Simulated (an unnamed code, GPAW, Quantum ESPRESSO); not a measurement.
# Bands by layer and vacuum level of monolayer SnSeS, part 6 of 9

Aim: the bands that angle-resolved photoemission would see on monolayer SnSeS, and the vacuum level. Spin–orbit coupling is left out of the bands unless a step names it.

unnamed code, Quantum ESPRESSO 7.5 and GPAW 26.7.0; DFT, LDA, plane-wave PAW, default files, scalar-relativistic (the session's first sound run).

So far. Step 4 (Layer-resolved bands, DOS and potential): The largest force component on a free atom is 0.098 eV/Å. The relaxation held a dispersion term that this run leaves out, so the two needn't agree; the term doesn't enter the levels.

**8. Quantum ESPRESSO: bands**

Level of this step: DFT, LDA, plane waves, ultrasoft GBRV pseudopotentials, scalar-relativistic (Quantum ESPRESSO).

The bands are solved at chosen points on the fixed potential, and their plane-wave coefficients give each state's share by layer.

File bands.in:

```
&control
  calculation = 'bands'
  prefix = 'pes'
  outdir = './tmp'
  pseudo_dir = './pp'
  verbosity = 'high'
  tefield = .true.
  dipfield = .true.
/
&system
  ibrav = 0
  nat = 3
  ntyp = 3
  ecutwfc = 40.0
  ecutrho = 200.0
  occupations = 'smearing'
  nbnd = 21
  smearing = 'fd'
  degauss = 0.00147
  edir = 3
  emaxpos = 0.98
  eopreg = 0.04
  eamp = 0.0
/
&electrons
  conv_thr = 1.8e-08
  mixing_beta = 0.3
  electron_maxstep = 120
  mixing_mode = 'local-TF'
  diago_full_acc = .true.
/
ATOMIC_SPECIES
S 32.0600 s_lda_v1.4.uspp.F.UPF
Sn 118.7100 sn_lda_v1.4.uspp.F.UPF
Se 78.9710 se_lda_v1.uspp.F.UPF
CELL_PARAMETERS angstrom
 3.659908736 0.000000000 -0.000000000
 -1.829954368 3.169573941 0.000000000
 -0.000000000 0.000000000 18.035220795
ATOMIC_POSITIONS crystal
S 0.666666667 0.333333333 0.584594243
Sn 0.333333333 0.666666667 0.504130985
Se -0.000000000 -0.000000000 0.415321653
K_POINTS crystal
48
 0.33333333 0.33333333 0.00000000 1
 0.31666667 0.31666667 0.00000000 1
 0.30000000 0.30000000 0.00000000 1
 0.28333333 0.28333333 0.00000000 1
 0.26666667 0.26666667 0.00000000 1
 0.25000000 0.25000000 0.00000000 1
 ! [... 40 more points ...]
 0.36666667 0.26666667 0.00000000 1
 0.35000000 0.30000000 0.00000000 1
```

Launch:

```console
$ OMP_NUM_THREADS=1 mpirun -n 4 pw.x -nk 4 -in bands.in > bands.out
```

The program printed:

```text
[banner, memory and clock lines left out]
Program PWSCF v.7.5 starts

          URL

     Presently no symmetry can be used with electric field

     Atomic positions and unit cell read from directory:
     ./tmp/pes.save/

     G-vector sticks info

     bravais-lattice index     =            0
     lattice parameter (alat)  =       6.9162  a.u.
     unit-cell volume          =    1411.8521 (a.u.)^3
     number of atoms/cell      =            3
     number of atomic types    =            3
     number of electrons       =        26.00
     number of Kohn-Sham states=           21
     kinetic-energy cutoff     =      40.0000  Ry
     charge density cutoff     =     200.0000  Ry
     Exchange-correlation= SLA  PZ   NOGX NOGC
                           (   1   1   0   0   0   0   0)

     celldm(1)=   6.916225  celldm(2)=   0.000000  celldm(3)=   0.000000
     celldm(4)=   0.000000  celldm(5)=   0.000000  celldm(6)=   0.000000

     crystal axes: (cart. coord. in units of alat)
               a(1) = (   1.000000   0.000000  -0.000000 )
               a(2) = (  -0.500000   0.866025   0.000000 )
               a(3) = (  -0.000000   0.000000   4.927779 )

     reciprocal axes: (cart. coord. in units 2 pi/alat)
               b(1) = (  1.000000  0.577350  0.000000 )
               b(2) = ( -0.000000  1.154701 -0.000000 )
               b(3) = (  0.000000  0.000000  0.202931 )

     PseudoPot. # 1 for S  read from file:
     ./pp/s_lda_v1.4.uspp.F.UPF
     Pseudo is Ultrasoft + core correction, Zval =  6.0
     Generated by new atomic code, or converted to UPF format
     Using radial grid of  907 points,  6 beta functions with:
                l(1) =   0
                l(2) =   0
                l(3) =   1
                l(4) =   1
                l(5) =   2
                l(6) =   2
     Q(r) pseudized with  8 coefficients,  rinner =    1.300   1.300   1.300
                                                       1.300   1.300

     PseudoPot. # 2 for Sn read from file:
     ./pp/sn_lda_v1.4.uspp.F.UPF
     Pseudo is Ultrasoft + core correction, Zval = 14.0
     Generated by new atomic code, or converted to UPF format
     Using radial grid of  891 points,  6 beta functions with:
                l(1) =   0
                l(2) =   0
                l(3) =   1
                l(4) =   1
                l(5) =   2
                l(6) =   2
     Q(r) pseudized with  8 coefficients,  rinner =    1.350   1.350   1.350
                                                       1.350   1.350

     PseudoPot. # 3 for Se read from file:
     ./pp/se_lda_v1.uspp.F.UPF
     Pseudo is Ultrasoft + core correction, Zval =  6.0
     Generated by new atomic code, or converted to UPF format
     Using radial grid of  877 points,  6 beta functions with:
                l(1) =   0
                l(2) =   0
                l(3) =   1
                l(4) =   1
                l(5) =   2
                l(6) =   2
     Q(r) pseudized with  8 coefficients,  rinner =    1.300   1.300   1.300
                                                       1.300   1.300

     atomic species   valence    mass     pseudopotential
     S                 6.00    32.06000     S ( 1.00)
     Sn               14.00   118.71000     Sn( 1.00)
     Se                6.00    78.97100     Se( 1.00)

     No symmetry found

                                    s                        frac. trans.

      isym =  1     identity

 cryst.   s( 1) = (     1          0          0      )
                  (     0          1          0      )
                  (     0          0          1      )

 cart.    s( 1) = (  1.0000000 -0.0000000  0.0000000 )
                  (  0.0000000  1.0000000  0.0000000 )
                  (  0.0000000  0.0000000  1.0000000 )

   Cartesian axes

     site n.     atom                  positions (alat units)
         1        S      tau(   1) = (   0.5000000   0.2886751   2.8807511  )
         2        Sn     tau(   2) = (  -0.0000000   0.5773503   2.4842460  )
         3        Se     tau(   3) = (   0.0000000   0.0000000   2.0466132  )

   Crystallographic axes

     site n.     atom                  positions (cryst. coord.)
         1        S      tau(   1) = (  0.6666667  0.3333333  0.5845942  )
         2        Sn     tau(   2) = (  0.3333333  0.6666667  0.5041310  )
         3        Se     tau(   3) = (  0.0000000  0.0000000  0.4153217  )

     number of k points=    48  Fermi-Dirac smearing, width (Ry)=  0.0015
                       cart. coord. in units 2pi/alat
        k(    1) = (   0.3333333   0.5773503   0.0000000), wk =   0.0416667
        k(    2) = (   0.3166667   0.5484828   0.0000000), wk =   0.0416667
        k(    3) = (   0.3000000   0.5196152   0.0000000), wk =   0.0416667
        k(    4) = (   0.2833333   0.4907477   0.0000000), wk =   0.0416667
        k(    5) = (   0.2666667   0.4618802   0.0000000), wk =   0.0416667
        k(    6) = (   0.2500000   0.4330127   0.0000000), wk =   0.0416667
        k(    7) = (   0.2333333   0.4041452   0.0000000), wk =   0.0416667
        k(    8) = (   0.2166667   0.3752777   0.0000000), wk =   0.0416667
        k(    9) = (   0.2000000   0.3464102   0.0000000), wk =   0.0416667
        k(   10) = (   0.1833333   0.3175426   0.0000000), wk =   0.0416667
        k(   11) = (   0.1666667   0.2886751   0.0000000), wk =   0.0416667
        k(   12) = (   0.1500000   0.2598076   0.0000000), wk =   0.0416667
        k(   13) = (   0.1333333   0.2309401   0.0000000), wk =   0.0416667
        k(   14) = (   0.1166667   0.2020726   0.0000000), wk =   0.0416667
        k(   15) = (   0.1000000   0.1732051   0.0000000), wk =   0.0416667
        k(   16) = (   0.0833333   0.1443376   0.0000000), wk =   0.0416667
[...]
cryst. coord.
[...]
k(   41) = (   0.4666667   0.0666667   0.0000000), wk =   0.0416667
        k(   42) = (   0.4500000   0.1000000   0.0000000), wk =   0.0416667
        k(   43) = (   0.4333333   0.1333333   0.0000000), wk =   0.0416667
        k(   44) = (   0.4166667   0.1666667   0.0000000), wk =   0.0416667
        k(   45) = (   0.4000000   0.2000000   0.0000000), wk =   0.0416667
        k(   46) = (   0.3833333   0.2333333   0.0000000), wk =   0.0416667
        k(   47) = (   0.3666667   0.2666667   0.0000000), wk =   0.0416667
        k(   48) = (   0.3500000   0.3000000   0.0000000), wk =   0.0416667

     Dense  grid:    67449 G-vectors     FFT dimensions: (  32,  32, 160)

     Smooth grid:    48089 G-vectors     FFT dimensions: (  27,  27, 144)

     The potential is recalculated from file :
     ./tmp/pes.save/charge-density

     negative rho (up, down):  2.354E-04 0.000E+00

     Adding external electric field

     Computed dipole along edir(3) :
        Elec. dipole          0.0177 Ry au,          0.0450 Debye
        Ion. dipole           0.0174 Ry au,          0.0442 Debye
        Dipole               -0.0359 Ry au,         -0.0913 Debye
        Dipole field         -0.0003 Ry au,

        Potential amp.        0.0209 Ry
        Total length         32.7184 bohr

     Starting wfcs are   17 randomized atomic wfcs +    4 random wfcs

     Band Structure Calculation
     Davidson diagonalization with overlap

     Computing kpt #:     1  of    12 on this pool

     Computing kpt #:     2  of    12 on this pool

     Computing kpt #:     3  of    12 on this pool

     Computing kpt #:     4  of    12 on this pool

     Computing kpt #:     5  of    12 on this pool

     Computing kpt #:     6  of    12 on this pool

     Computing kpt #:     7  of    12 on this pool

     Computing kpt #:     8  of    12 on this pool

     Computing kpt #:     9  of    12 on this pool

     Computing kpt #:    10  of    12 on this pool

     Computing kpt #:    11  of    12 on this pool

     Computing kpt #:    12  of    12 on this pool

     ethr =  6.92E-11,  avg # of iterations = 85.7

     End of band structure calculation

          k = 0.3333 0.5774 0.0000 (  6027 PWs)   bands (ev):

   -23.0241 -23.0203 -22.9251 -22.9244 -22.8930 -13.6303 -13.4916  -9.4350
    -6.1003  -5.8433  -5.5895  -3.0422  -2.8688   0.1429   3.4794   3.5779
     5.0174   6.3253   6.6456   7.1396   7.2487

          k = 0.3167 0.5485 0.0000 (  6029 PWs)   bands (ev):

   -23.0295 -23.0146 -22.9290 -22.9210 -22.8927 -13.6678 -13.4724  -9.4214
    -6.1166  -5.8804  -5.4929  -3.0758  -2.8374   0.1461   3.4265   3.6225
     4.9870   6.2563   6.6179   7.0678   7.2606

          k = 0.3000 0.5196 0.0000 (  6051 PWs)   bands (ev):

   -23.0356 -23.0079 -22.9329 -22.9186 -22.8918 -13.7595 -13.4381  -9.3763
    -6.1737  -5.8771  -5.3101  -3.1507  -2.7698   0.1601   3.3243   3.7025
     4.9152   6.1372   6.4626   6.9958   7.1652

          k = 0.2833 0.4907 0.0000 (  6039 PWs)   bands (ev):

   -23.0406 -23.0017 -22.9363 -22.9176 -22.8905 -13.8843 -13.4117  -9.2967
    -6.2348  -5.8136  -5.1015  -3.2350  -2.6960   0.1878   3.2151   3.7816
     4.8198   6.0090   6.2281   6.8391   7.0814

          k = 0.2667 0.4619 0.0000 (  6057 PWs)   bands (ev):

   -23.0443 -22.9961 -22.9392 -22.9178 -22.8893 -14.0331 -13.4011  -9.1826
    -6.2628  -5.7205  -4.8806  -3.3111  -2.6287   0.2282   3.1182   3.8443
     4.7103   5.8755   5.9791   6.6086   7.0030

          k = 0.2500 0.4330 0.0000 (  6053 PWs)   bands (ev):

   -23.0465 -22.9912 -22.9414 -22.9187 -22.8888 -14.1992 -13.4090  -9.0374
    -6.2439  -5.6148  -4.6536  -3.3648  -2.5747   0.2786   3.0458   3.8772
     4.5919   5.6892   5.7985   6.3779   6.8459

          k = 0.2333 0.4041 0.0000 (  6063 PWs)   bands (ev):

   -23.0473 -22.9872 -22.9430 -22.9200 -22.8893 -14.3763 -13.4362  -8.8669
    -6.1738  -5.5065  -4.4258  -3.3834  -2.5381   0.3354   3.0050   3.8683
     4.4684   5.4628   5.6948   6.1711   6.6261

          k = 0.2167 0.3753 0.0000 (  6061 PWs)   bands (ev):

   -23.0466 -22.9839 -22.9439 -22.9214 -22.8910 -14.5587 -13.4814  -8.6787
    -6.0524  -5.4012  -4.2024  -3.3578  -2.5197   0.3957   2.9962   3.8093
     4.3430   5.2593   5.6123   5.9988   6.3865

          k = 0.2000 0.3464 0.0000 (  6053 PWs)   bands (ev):

[...]
4.2197   5.0932   5.5180   5.8815   6.1530

          k = 0.1833 0.3175 0.0000 (  6035 PWs)   bands (ev):

[...]
4.1020   4.9711   5.3749   5.8202   5.9654

          k = 0.1667 0.2887 0.0000 (  6031 PWs)   bands (ev):

[...]
3.9977   4.8885   5.1944   5.6787   5.9497

          k = 0.1500 0.2598 0.0000 (  6035 PWs)   bands (ev):

[...]
3.9190   4.8169   5.0088   5.5258   5.9624

          k = 0.1333 0.2309 0.0000 (  6023 PWs)   bands (ev):

[...]
3.8680   4.6952   4.8502   5.4440   5.8375

          k = 0.1167 0.2021 0.0000 (  6011 PWs)   bands (ev):

[...]
3.8206   4.5169   4.7041   5.4594   5.6738

          k = 0.1000 0.1732 0.0000 (  6009 PWs)   bands (ev):

[...]
3.7342   4.3392   4.5504   5.4681   5.5972

          k = 0.0833 0.1443 0.0000 (  5993 PWs)   bands (ev):

[...]
3.5828   4.1974   4.4084   5.3208   5.7360

[...]
k = 0.4667 0.3464 0.0000 (  6033 PWs)   bands (ev):

[...]
3.8665   4.0451   6.9892   7.1530   7.4974

          k = 0.4500 0.3753 0.0000 (  6045 PWs)   bands (ev):

[...]
3.8935   4.0248   7.0244   7.1816   7.5929

          k = 0.4333 0.4041 0.0000 (  6039 PWs)   bands (ev):

[...]
3.8068   4.2643   7.0577   7.2096   7.6413

          k = 0.4167 0.4330 0.0000 (  6049 PWs)   bands (ev):

[...]
3.9837   4.5893   7.0682   7.2256   7.5436

          k = 0.4000 0.4619 0.0000 (  6047 PWs)   bands (ev):

   -23.0535 -22.9898 -22.9459 -22.9066 -22.8906 -13.8573 -13.4604  -9.3307
    -6.4424  -5.6076  -4.8851  -3.0779  -2.7644  -0.0015   3.4803   3.4973
     4.2562   4.9860   7.0333   7.1725   7.4282

          k = 0.3833 0.4907 0.0000 (  6053 PWs)   bands (ev):

   -23.0458 -22.9978 -22.9406 -22.9110 -22.8914 -13.7896 -13.4550  -9.3637
    -6.3222  -5.7695  -5.0839  -3.1106  -2.7801   0.0880   3.4272   3.5768
     4.5600   5.4228   6.9451   7.0374   7.4075

          k = 0.3667 0.5196 0.0000 (  6045 PWs)   bands (ev):

   -23.0379 -23.0060 -22.9350 -22.9156 -22.8921 -13.7214 -13.4604  -9.3972
    -6.2016  -5.8707  -5.2951  -3.1006  -2.8083   0.1302   3.4196   3.6088
     4.8184   5.8514   6.8141   6.9750   7.3885

          k = 0.3500 0.5485 0.0000 (  6035 PWs)   bands (ev):

   -23.0301 -23.0141 -22.9296 -22.9203 -22.8927 -13.6607 -13.4774  -9.4241
    -6.1190  -5.8832  -5.4885  -3.0665  -2.8453   0.1423   3.4480   3.6010
     4.9731   6.1940   6.6923   7.0385   7.3225

     XML data file, pseudopotentials, collected wavefunctions

```

A(k,E), total over k along the path and E. Zero: valence-band maximum.

Values in eV⁻¹, 12 rows by 16 columns, each cell a mean:
```
1.26 1.04 1.15 1.58 1.52 1.49 1.79 1.68 1.51 0.88 0.87 1.00 1.19 1.40 1.45 1.30
0.11 0.15 0.19 0.23 0.65 1.14 0.66 0.93 0.92 0.77 0.74 0.78 0.80 0.44 0.13 0.10
0.14 0.18 0.31 0.55 0.71 0.56 0.65 0.52 0.64 0.27 0.12 0.11 0.11 0.09 0.11 0.14
0.73 0.71 0.59 0.37 0.25 0.51 0.83 0.71 0.38 0.68 0.63 0.22 0.15 0.42 0.75 0.74
0.10 0.10 0.10 0.11 0.15 0.28 0.50 0.39 0.25 0.20 0.36 0.75 0.81 0.53 0.14 0.10
0.40 0.60 0.71 0.82 1.16 1.55 1.84 1.66 1.03 0.93 1.02 1.08 1.07 0.83 0.48 0.38
1.30 1.09 1.08 1.51 1.52 2.13 1.97 2.16 2.22 1.48 0.86 0.76 0.77 0.96 1.25 1.31
0.20 0.57 0.89 0.67 1.35 0.48 0.18 0.26 0.83 1.11 1.47 1.48 1.48 1.14 0.54 0.20
1.41 1.20 1.13 1.27 0.31 0.09 0.07 0.07 0.17 0.73 0.47 0.28 0.28 0.64 1.21 1.41
1.06 0.92 0.61 0.16 0.10 0.09 0.09 0.09 0.10 0.14 0.57 0.76 0.69 0.74 0.90 1.06
0.09 0.11 0.14 0.45 0.72 0.74 0.73 0.73 0.73 0.63 0.21 0.16 0.23 0.19 0.13 0.09
0.09 0.43 0.72 0.43 0.13 0.09 0.09 0.09 0.10 0.24 0.67 0.61 0.33 0.29 0.24 0.04
```
Columns: k along the path (Å⁻¹) from 0 to 2.71; rows upwards: E (eV) from -7.29 to 5.49.

Peaks of A(k,E) at the labelled points: for each region the eleven nearest the zero at most, each over 6 % of that point's highest, and the highest may be left out; weight and spread sum the levels within three half widths or 0.3 eV, so near peaks share levels. Peaks of the spectral function, the first 40 of 70 rows:

```csv
point,weight on,E (eV),A (1/eV),weight near the peak,rms spread of levels (eV)
K,total,-4.03,2.818,3,0.209
K,total,-1.15,2.712,2,0.087
K,total,1.95,1.621,1,0
K,total,5.33,3.012,2,0.049
K,top,-4.25,0.768,0.864,0.223
K,top,-3.83,0.715,0.864,0.223
K,top,-1.17,0.869,0.638,0.086
K,top,1.95,0.546,0.338,0
K,top,5.35,0.76,0.502,0.047
K,middle,-4.09,0.498,0.455,0.16
K,middle,-1.11,0.258,0.186,0.085
K,middle,1.95,0.28,0.173,0
K,middle,5.33,0.824,0.548,0.049
K,bottom,-4.01,0.773,0.764,0.192
K,bottom,-1.13,0.932,0.686,0.086
K,bottom,1.95,0.574,0.355,0
K,bottom,5.31,0.813,0.537,0.048
Γ,total,-5.77,1.608,1,0
Γ,total,-1.47,2.125,3,0.235
Γ,total,-0.99,3.548,3,0.235
Γ,total,0.01,3.366,2,0
Γ,total,1.81,1.705,1,0
Γ,total,3.25,1.715,1,0
Γ,total,4.81,3.368,2,0
Γ,top,-5.77,0.486,0.302,0
Γ,top,-0.99,2.003,1.538,0.205
Γ,top,-0.03,0.234,0.088,0
Γ,top,1.81,0.403,0.238,0
Γ,top,3.25,0.311,0.178,0
Γ,top,4.81,0.641,0.376,0
Γ,middle,-5.77,0.416,0.26,0
Γ,middle,-1.47,0.174,0.231,0.239
Γ,middle,-0.99,0.267,0.231,0.239
Γ,middle,0.01,0.256,0.15,0
Γ,middle,1.81,0.239,0.142,0
Γ,middle,3.25,0.245,0.139,0
Γ,middle,4.81,1.053,0.656,0
Γ,bottom,-5.77,0.462,0.288,0
Γ,bottom,-1.49,0.501,0.336,0.179
Γ,bottom,0.01,1.88,1.171,0
```

Levels are drawn here with a half width of 0.2 eV, so heights of A(k,E) don't compare between steps with other widths.

[end of part 6 of 9]

[Logs are printed without paths, hosts, clocks, repeated set-up lines and the standing remarks that a program may print on its own settings, such as how far it seeks lower states.]

[Hosts, paths, dates, database ids (printed as entryN), source tags and the programs' standing remarks are cut or masked in the printed files.]

[Maps of the electrostatic potential energy from the unnamed code leave out the sawtooth potential of an applied field or a dipole correction, so their vacuum need not be flat; work functions include it.]
